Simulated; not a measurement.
## NaCl (Halite): G0W0 levels on several kinds of atomic data

Wanted: the error that frozen cores and pseudisation leave in GW for NaCl (Halite).

Calculated with an electronic-structure code; G0W0 on PBE, plane waves, several kinds of atomic data.

## Step 1: Starting point

Symmetry: Fm-3m, No. 225, cubic system. The conventional cell has a = 5.640 Å, b = 5.640 Å, c = 5.640 Å, α = 90.00°, β = 90.00°, γ = 90.00°. Nearest to Na lie 6 Cl at 2.82 Å. Nearest to Cl lie 6 Na at 2.82 Å. Farther neighbours and most contacts between anions are not listed.

The cell and positions come from the Crystallography Open Database and are kept as given unless a step says otherwise.

## Step 2: PAW set soft_1 data

G0W0 replaces the xc potential by the self-energy, built once from these orbitals. Only a window of levels is corrected, while the sums run over the empty bands that the input names. This step takes PAW set soft_1 files.

This step: G0W0 on PBE, plane waves, PAW; PAW set soft_1.

Input file input.yaml:

```yaml
crystal:
  lattice:
    - [0.0, 2.82005, 2.82005]
    - [2.82005, 0.0, 2.82005]
    - [2.82005, 2.82005, 0.0]
  atoms:
    - { symbol: Na, position: [0.0, 0.0, 0.0] }
    - { symbol: Cl, position: [0.5, 0.5, 0.5] }
kpoints:
  mp_grid: { grid: [4, 4, 4] }
hamiltonian:
  xc: pbe
  pseudopotentials: { kind: paw, paw: { folder: soft_1 } }
scf:
  occupations: { method: fixed }
gw:
  n_empty_bands: 187
  ecut_chi: 150.0
  qp_bands: [v6, c3]
  qp_kpoints: [[0, 0, 0]]
  screening: { model: contour_deformation }
```

Command:

```
$ dft run input.yaml --threads 4 --pin off --max-ram 138240MiB --backend cuda --events-out ev --progress --plain --runs-dir out --devices 1 --max-vram 26GiB
```

Numbers of over 12 decimals in the logs are rounded to 6 here.

Output:

```text
GPUs: using 1 of 1 available (devices: 1).
Engine: dft, x86_64-unknown-linux-gnu
Pseudopotentials: kind: paw
Pseudopotential: Na, paw, valence charge 9, recommended cutoff 420 eV (normal), soft_1/Na.paw
Pseudopotential: Cl, paw, valence charge 7, recommended cutoff 420 eV (normal), soft_1/Cl.paw
Functional definition: PBE
  parameter kappa = 0.804
  parameter beta = 0.066725
  exchange = pbe_x(kappa = kappa, mu = beta*pi^2/3)
  correlation = pbe_c(beta = beta)
device memory: the entry about to start is reckoned to put 1.0 GiB on a device that reports 60.7 GiB free (of which the cap on the GPU budget leaves the run 26.0 GiB)
GPU FFT provider: cuFFT
GPU libraries: cuBLAS 13.8.2, cuFFT 12.4.0, cuSOLVER 12.3.4
Crystal: 2 atoms, lattice volume = 44.854 Å³
Basis set: ecut = 420 eV, 893 PW (Γ)
Bands: 12, of which v1, the nominal top of the filled ones, is band 8 counted from 1 (7 counted from 0)
Symmetry: 48 space group operations
Space group: Fm-3m (ITA 225), of the structure as read, at distance tolerance 3.6e-5 Å
k-points: 8 of 64
Non-local potential: Na, projectors of the file, l = 0: 3, l = 1: 2, l = 2: 1
Non-local potential: Cl, projectors of the file, l = 0: 2, l = 1: 2, l = 2: 1
PAW form: soft (Blöchl's): semilocal exchange-correlation on the pseudo side does not see the compensation charge
PAW one-centre angular grid: Na, 110 points (default); XC on 64 Gauss nodes
PAW one-centre angular grid: Cl, 110 points (default); XC on 64 Gauss nodes
Initial density: superposition of atomic densities (chi_scale 0.1, normalization cell, long waves kept (reshape's long-wave potential 0.00 eV rms))
Initial wavefunctions: pseudopotential atomic-orbital guess
GPU buffer pool allocated for 19683 grid points (all kernels)
GPU transforms: local potential and band sums: pruned to the plane-wave sphere, on 25×27×27
Functional: x = pbe(κ = 0.804, μ = 0.219515), c = pbe(β = 0.066725)
SCF iter   1: F=—  HF=-2570.515626 eV  |F-HF|=—  |Δ(HF+E_count)|=         —  Δρ=7.36e-2  dr2=1.93e0  ethr=3.10e-3  ⟨swp⟩=4.8  Hψ=562  notcnv=0  defer=11
preconditioner: auto → none  [insulator: Δε(μ)=3.965 eV  Ē_g=12.723 eV  n_scr=14 (ndim 8)  ℏωp=15.7 eV  f_vac=0.000  ε∞_Penn≈2.5]
SCF iter   2: F=—  HF=-2569.575198 eV  |F-HF|=—  |Δ(HF+E_count)|=   9.40e-1  Δρ=1.47e-2  dr2=1.14e-1  ethr=3.10e-3  ⟨swp⟩=3.0  Hψ=281  notcnv=0  defer=10
SCF iter   3: F=—  HF=-2569.550256 eV  |F-HF|=—  |Δ(HF+E_count)|=   2.49e-2  Δρ=5.40e-3  dr2=1.20e-2  ethr=7.12e-4  ⟨swp⟩=3.0  Hψ=173  notcnv=0  defer=13
SCF iter   4: F=—  HF=-2569.551099 eV  |F-HF|=—  |Δ(HF+E_count)|=   8.43e-4  Δρ=1.26e-3  dr2=1.07e-3  ethr=7.53e-5  ⟨swp⟩=2.8  Hψ=189  notcnv=0  defer=14
SCF iter   5: F=—  HF=-2569.551338 eV  |F-HF|=—  |Δ(HF+E_count)|=   2.39e-4  Δρ=2.22e-4  dr2=1.70e-5  ethr=6.71e-6  ⟨swp⟩=2.0  Hψ=147  notcnv=0  defer=13
SCF iter   6: F=—  HF=-2569.551370 eV  |F-HF|=—  |Δ(HF+E_count)|=   3.13e-5  Δρ=3.28e-5  dr2=3.16e-7  ethr=1.06e-7  ⟨swp⟩=2.0  Hψ=179  notcnv=0  defer=13
SCF iter   7: F=-2569.551369 eV  HF=-2569.551369 eV  |F-HF|=2.71e-9  |Δ(HF+E_count)|=   1.49e-7  Δρ=2.81e-6  dr2=1.51e-9  ethr=6.25e-10  ⟨swp⟩=6.4  Hψ=500  notcnv=0
SCF 1 converged in 7 iterations: F = -2569.551369 eV  dr2 = 1.51e-9
[...]
device memory: the entry about to start is reckoned to put 1.4 GiB on a device that reports 60.6 GiB free (of which the cap on the GPU budget leaves the run 26.0 GiB)
NSCF: frozen V_eff on 8 k-points
[...]
device memory: the entry about to start is reckoned to put 3.6 GiB on a device that reports 60.6 GiB free (of which the cap on the GPU budget leaves the run 26.0 GiB)
NSCF: frozen V_eff on 8 k-points
G₀W₀ screening: q 1/8
[... further progress lines ...]
device memory: the entry about to start is reckoned to put 0.3 GiB on a device that reports 60.5 GiB free (of which the cap on the GPU budget leaves the run 26.0 GiB)
NSCF: frozen V_eff on 1 k-points
SCF converged after 7 iterations
Free energy (F): -2569.551369 eV
Harris-Foulkes:  -2569.551369 eV  (|F-HF|=2.71e-9)
Internal energy: -2569.551369 eV  (E = F + TS)
E sigma→0 (E₀):  -2569.551369 eV
Fermi energy:    1.047697 eV
--- Per-component energies (eV) ---
  E_band       = -235.600409
  E_kinetic    = 267.224613
  E_local      = -1678.860986  (includes V_loc(G=0)·N_el)
  E_nonlocal   = 309.501615
  E_hartree    = 566.750490
  E_xc         = -145.563597
  E_vxc        = -165.457454  (∫ρ·V_xc dr)
  E_paw        = -952.466554  (= ΣΔE_a)
  E_vpaw       = -101.509911  (= ΣTr[D̂ρ^β])
  E_aug_tail   = 0.000100  (compensation charges beyond the density's cutoff)
  E_ewald      = -936.137051
  E_smearing   = -0.000000  (= −TS)
  E_closure    = 0.000000  (closes the sum)
  Σ components = -2569.551369   (vs F -2569.551369, Δ=0.00e0)
--- Band table (eV; the first three rows and the last of 8) ---
  k-point 0: bands = [... 4 lower, -11.6087, 1.0477, 1.0477, 1.0477, 6.1545, 12.0798, 12.0798, 12.0798]
  k-point 1: bands = [... 4 lower, -11.4466, -0.0469, 0.9123, 0.9123, 7.6237, 11.0210, 12.3513, 12.3513]
  k-point 2: bands = [... 4 lower, -11.2749, -0.8735, 0.7849, 0.7849, 8.3044, 11.6745, 11.9324, 11.9324]
  k-point 7: bands = [... 4 lower, -11.2103, -0.1373, -0.1373, 0.2964, 9.8437, 10.7179, 10.7179, 12.3572]
--- G₀W₀: contour deformation, 6 samples at zero and on the imaginary axis and 5 off it, 64 q-points, 187 empty bands' worth ---
  eigenvalues of the whole cell's RPA ε∞ on this k-mesh (on a slab, of 1 + 4πα/V) = 2.3643, 2.3643, 2.3643; static W/v taken at q = 0 is 0.422963
  bands read: the sum over 195 bands ends inside a degenerate multiplet in 1 slot, whose members it reads at an even weight; the widest, k=3: bands 195 to 196 (counted from 1) at 1/2 each
  `?` marks the rows in doubt; gw_qp.tsv's column doubts and the gw_qp event give each row's grounds
    ik  band        ε_KS         Σx   Σc(E_QP)       V_xc       Z   E_QP_lin       E_QP  E_QP is
     0     3    -19.7772   -45.1985     7.7352   -32.1737  0.8141   -25.5846   -25.0668  root ?
     0     4    -19.7772   -45.1985     7.7352   -32.1737  0.8141   -25.5846   -25.0668  root ?
     0     5    -11.6087   -27.3133     7.9749   -18.0420  0.6894   -12.8814   -12.9051  root
     0     6      1.0477   -21.1550     2.3813   -16.7840  0.7973    -0.9892    -0.9420  root
     0     7      1.0477   -21.1550     2.3813   -16.7840  0.7973    -0.9892    -0.9420  root
     0     8      1.0477   -21.1550     2.3813   -16.7840  0.7973    -0.9892    -0.9420  root
     0     9      6.1545    -5.2173    -3.2102    -9.2282  0.8574     6.9600     6.9552  root
     0    10     12.0798    -3.6687    -3.6128    -8.4538  0.8440    13.2663    13.2520  root
     0    11     12.0798    -3.6687    -3.6128    -8.4538  0.8440    13.2663    13.2520  root
```

It took 5.6 s on 1 × NVIDIA H100 80GB HBM3 (shared by 3 runs) with 4 threads of AMD EPYC 7R13 (Zen 3), shared host; peak memory 1 GiB.

This step gave:

| Property | Result |
| --- | --- |
| bands summed | 195 |
| RPA ε∞ on this mesh (eigenvalues) | 2.364, 2.364, 2.364 |
| plane waves in the screening matrix | 169 |
| q-points in the mesh | 64 |
| least direct G0W0 gap on the computed points | 7.897 eV |

## Step 3: Hard PAW data

This step: G0W0 on PBE, plane waves, PAW.

Changes to input.yaml since step 2:

```diff
@@ -12,3 +12,3 @@
   xc: pbe
-  pseudopotentials: { kind: paw, paw: { folder: soft_1 } }
+  pseudopotentials: { kind: paw, source: dft }
 scf:
```

Output:

```text
GPUs: using 1 of 1 available (devices: 1).
[...]
GPU FFT provider: cuFFT
GPU libraries: cuBLAS 13.8.2, cuFFT 12.4.0, cuSOLVER 12.3.4
Crystal: 2 atoms, lattice volume = 44.854 Å³
Basis set: ecut = 700 eV, 1917 PW (Γ)
Bands: 12, of which v1, the nominal top of the filled ones, is band 8 counted from 1 (7 counted from 0)
[... 1 set-up line left out ...]
[...]
k-points: 8 of 64
[...]
GPU buffer pool allocated for 64000 grid points (all kernels)
[...]
SCF iter   1: F=—  HF=-2570.935617 eV  |F-HF|=—  |Δ(HF+E_count)|=         —  Δρ=1.10e-1  dr2=3.22e0  ethr=3.10e-3  ⟨swp⟩=5.0  Hψ=516  notcnv=0  defer=7
[...]
SCF iter   7: F=-2569.418913 eV  HF=-2569.418913 eV  |F-HF|=2.55e-10  |Δ(HF+E_count)|=   2.10e-7  Δρ=3.02e-6  dr2=2.21e-9  ethr=6.25e-10  ⟨swp⟩=6.5  Hψ=524  notcnv=0
SCF 1 converged in 7 iterations: F = -2569.418913 eV  dr2 = 2.21e-9
[...]
NSCF: frozen V_eff on 8 k-points
[...]
G₀W₀ screening: q 1/8
[... further progress lines ...]
[...]
SCF converged after 7 iterations
Free energy (F): -2569.418913 eV
[...]
Internal energy: -2569.418913 eV  (E = F + TS)
E sigma→0 (E₀):  -2569.418913 eV
Fermi energy:    0.985057 eV
[...]
--- Band table (eV; the first three rows and the last of 8) ---
  k-point 0: bands = [... 4 lower, -11.6713, 0.9851, 0.9851, 0.9851, 6.0925, 12.0194, 12.0194, 12.0194]
  k-point 1: bands = [... 4 lower, -11.5092, -0.1094, 0.8495, 0.8495, 7.5624, 10.9609, 12.2928, 12.2928]
  k-point 2: bands = [... 4 lower, -11.3375, -0.9359, 0.7220, 0.7220, 8.2447, 11.6137, 11.8750, 11.8750]
  k-point 7: bands = [... 4 lower, -11.2730, -0.1995, -0.1995, 0.2338, 9.7833, 10.6578, 10.6578, 12.3002]
[...]
0     3    -19.8428   -45.1989     7.6826   -32.1742  0.8132   -25.7038   -25.1850  root ?
     0     4    -19.8428   -45.1989     7.6826   -32.1742  0.8132   -25.7038   -25.1850  root ?
     0     5    -11.6713   -27.3149     7.9549   -18.0431  0.7109   -12.9815   -12.9882  root
     0     6      0.9851   -21.1556     2.3874   -16.7844  0.7977    -1.0456    -0.9988  root
     0     7      0.9851   -21.1556     2.3874   -16.7844  0.7977    -1.0456    -0.9988  root
     0     8      0.9851   -21.1556     2.3874   -16.7844  0.7977    -1.0456    -0.9988  root
     0     9      6.0925    -5.1963    -3.2308    -9.2127  0.8577     6.8826     6.8780  root
     0    10     12.0194    -3.6739    -3.6322    -8.4573  0.8442    13.1842    13.1705  root
     0    11     12.0194    -3.6739    -3.6322    -8.4573  0.8442    13.1842    13.1705  root
```

Elapsed: 5.8 s, on 1 × NVIDIA H100 80GB HBM3 (shared by 3 runs) with 4 threads; peak memory 1.1 GiB.

Numbers from this step:

```
bands summed                                 : 195
RPA ε∞ on this mesh (eigenvalues)            : 2.369, 2.369, 2.369
plane waves in the screening matrix          : 169
q-points in the mesh                         : 64
least direct G0W0 gap on the computed points : 7.877 eV
```

## Step 4: Norm-conserving data

This step: G0W0 on PBE, plane waves, norm-conserving pseudopotentials.

Changes to input.yaml since step 3:

```diff
@@ -12,3 +12,3 @@
   xc: pbe
-  pseudopotentials: { kind: paw, source: dft }
+  pseudopotentials: { kind: nc }
 scf:
```

Output:

```text
GPUs: using 1 of 1 available (devices: 1).
[...]
GPU FFT provider: cuFFT
GPU libraries: cuBLAS 13.8.2, cuFFT 12.4.0, cuSOLVER 12.3.4
Crystal: 2 atoms, lattice volume = 44.854 Å³
Basis set: ecut = 1197.300995 eV, 4279 PW (Γ)
Bands: 12, of which v1, the nominal top of the filled ones, is band 8 counted from 1 (7 counted from 0)
[... 1 set-up line left out ...]
[...]
k-points: 8 of 64
[...]
0     6      1.0610   -21.1598     2.3843   -16.7891  0.7977    -0.9723    -0.9254  root
     0     7      1.0610   -21.1598     2.3843   -16.7891  0.7977    -0.9723    -0.9254  root
     0     8      1.0610   -21.1598     2.3843   -16.7891  0.7977    -0.9723    -0.9254  root
     0     9      6.1690    -5.2033    -3.2271    -9.2177  0.8577     6.9609     6.9563  root
     0    10     12.0985    -3.6702    -3.6325    -8.4560  0.8442    13.2656    13.2518  root
     0    11     12.0985    -3.6702    -3.6325    -8.4560  0.8442    13.2656    13.2518  root
[key lines of the parts left out:]
SCF converged after 7 iterations
Free energy (F): -1693.811890 eV
Fermi energy:    1.061003 eV
```

The job ended after 6.4 s (1 × NVIDIA H100 80GB HBM3 (shared by 3 runs) with 4 threads; peak memory 1.1 GiB; 8 s of CPU time).

Numbers from this step:

```
bands summed                                 : 195
RPA ε∞ on this mesh (eigenvalues)            : 2.367, 2.367, 2.367
plane waves in the screening matrix          : 169
least direct G0W0 gap on the computed points : 7.882 eV
```

## Step 5: All-electron data

This step: G0W0 on PBE, plane waves, all-electron datasets made for the crystal.

Changes to input.yaml since step 4:

```diff
@@ -12,3 +12,3 @@
   xc: pbe
-  pseudopotentials: { kind: nc }
+  pseudopotentials: { kind: all_electron }
 scf:
```

Output:

```text
GPUs: using 1 of 1 available (devices: 1).
[...]
GPU FFT provider: cuFFT
GPU libraries: cuBLAS 13.8.2, cuFFT 12.4.0, cuSOLVER 12.3.4
Crystal: 2 atoms, lattice volume = 44.854 Å³
Basis set: ecut = 2805 eV, 15089 PW (Γ), exchange–correlation on 144×144×144 points (8 copies of the dense FFT grid, shifted against one another)
Bands: 18, of which v1, the nominal top of the filled ones, is band 14 counted from 1 (13 counted from 0)
[...]
0    12      1.5628   -21.1582     2.3636   -16.7903  0.7984    -0.4894    -0.4415  root
     0    13      1.5628   -21.1582     2.3636   -16.7903  0.7984    -0.4894    -0.4415  root
     0    14      1.5628   -21.1582     2.3636   -16.7903  0.7984    -0.4894    -0.4415  root
     0    15      6.6697    -5.1994    -3.2359    -9.2158  0.8581     7.4546     7.4502  root
     0    16     12.5958    -3.6731    -3.6378    -8.4582  0.8444    13.7567    13.7431  root
     0    17     12.5958    -3.6731    -3.6378    -8.4582  0.8444    13.7567    13.7431  root
[key lines of the parts left out:]
SCF converged after 7 iterations
Free energy (F): -16981.741838 eV
Fermi energy:    1.562783 eV
```

It took 12 s on 1 × NVIDIA H100 80GB HBM3 (shared by 3 runs) with 4 threads; peak memory 1.8 GiB; 20 s of CPU time.

This step gave:

| Item | Value |
| --- | --- |
| bands summed | 201 |
| RPA ε∞ on this mesh (eigenvalues) | 2.369, 2.369, 2.369 |
| plane waves in the screening matrix | 169 |
| least direct G0W0 gap on the computed points | 7.892 eV |

## Step 6: The levels at Γ

PBE levels at Γ, in eV from the top filled level at Γ, which need not be the valence top:

```
band  PAW set soft_1  hard PAW  norm-conserving  all-electron
  v6         -20.825   -20.828          -20.845       -20.828
  v5         -20.825   -20.828          -20.845       -20.828
  v4         -12.656   -12.656          -12.656       -12.656
  v3           0.000     0.000            0.000         0.000
  v2           0.000     0.000            0.000         0.000
  v1           0.000     0.000            0.000         0.000
  c1           5.107     5.107            5.108         5.107
  c2          11.032    11.034           11.037        11.033
  c3          11.032    11.034           11.037        11.033
```

G0W0 levels at Γ, in eV from the top filled level at Γ, which need not be the valence top:

```
band  PAW set soft_1  hard PAW  norm-conserving  all-electron
  v6         -24.125   -24.186          -24.203       -24.152
  v5         -24.125   -24.186          -24.203       -24.152
  v4         -11.963   -11.989          -11.978       -12.095
  v3           0.000     0.000            0.000         0.000
  v2           0.000     0.000            0.000         0.000
  v1           0.000     0.000            0.000         0.000
  c1           7.897     7.877            7.882         7.892
  c2          14.194    14.169           14.177        14.185
  c3          14.194    14.169           14.177        14.185
```

Times are wall times on 1 × NVIDIA H100 80GB HBM3 (shared by 3 runs) with 4 threads of AMD EPYC 7R13 (Zen 3), shared host, good to a factor of about two.

```
           data  cutoff (eV)  plane waves  electrons   time  host memory (GiB)
 PAW set soft_1          420          893       16.0  5.6 s                1.0
       hard PAW          700         1917       16.0  5.8 s                1.1
norm-conserving         1197         4279       16.0  6.4 s                1.1
   all-electron         2805        15089       28.0   12 s                1.8
```

## Step 7: Summary of results

```yaml
paw_set_soft_1: direct gap at Γ 7.90 eV (start 5.11 eV)
hard_paw: direct gap at Γ 7.88 eV (start 5.11 eV)
norm_conserving: direct gap at Γ 7.88 eV (start 5.11 eV)
all_electron: direct gap at Γ 7.89 eV (start 5.11 eV)
settings: 4×4×4 mesh, 187 empty bands, screening to 150 eV
```

**Reading.** Against the all-electron run, the direct G0W0 gap at Γ differs by +0.01 eV (PAW set soft_1), −0.01 eV (hard PAW) and −0.01 eV (norm-conserving), and the starting gap by −0.0001, +0.001 and +0.001 eV. The largest difference in any level is +0.13 eV, for v4 on PAW set soft_1 data. All runs share mesh, empty bands and screening cutoff, which are modest; harder data converge more slowly in bands, so part of the differences is basis error.

[Paths, hosts, dates, memory and timing lines, banners, echoed tables and standing remarks are left out of the program output.]

[Logs are printed without paths, hosts, clocks, repeated set-up lines and the standing remarks that a program may print on its own settings, such as how far it seeks lower states.]

[Runs of the session that timed out or met a known fault of the program may be left out.]

[Cells called generated may have been cut or substituted from an entry of the Crystallography Open Database or the Materials Project.]

[Hosts, paths, dates, database ids (printed as entryN), source tags and the programs' standing remarks are cut or masked in the printed files.]
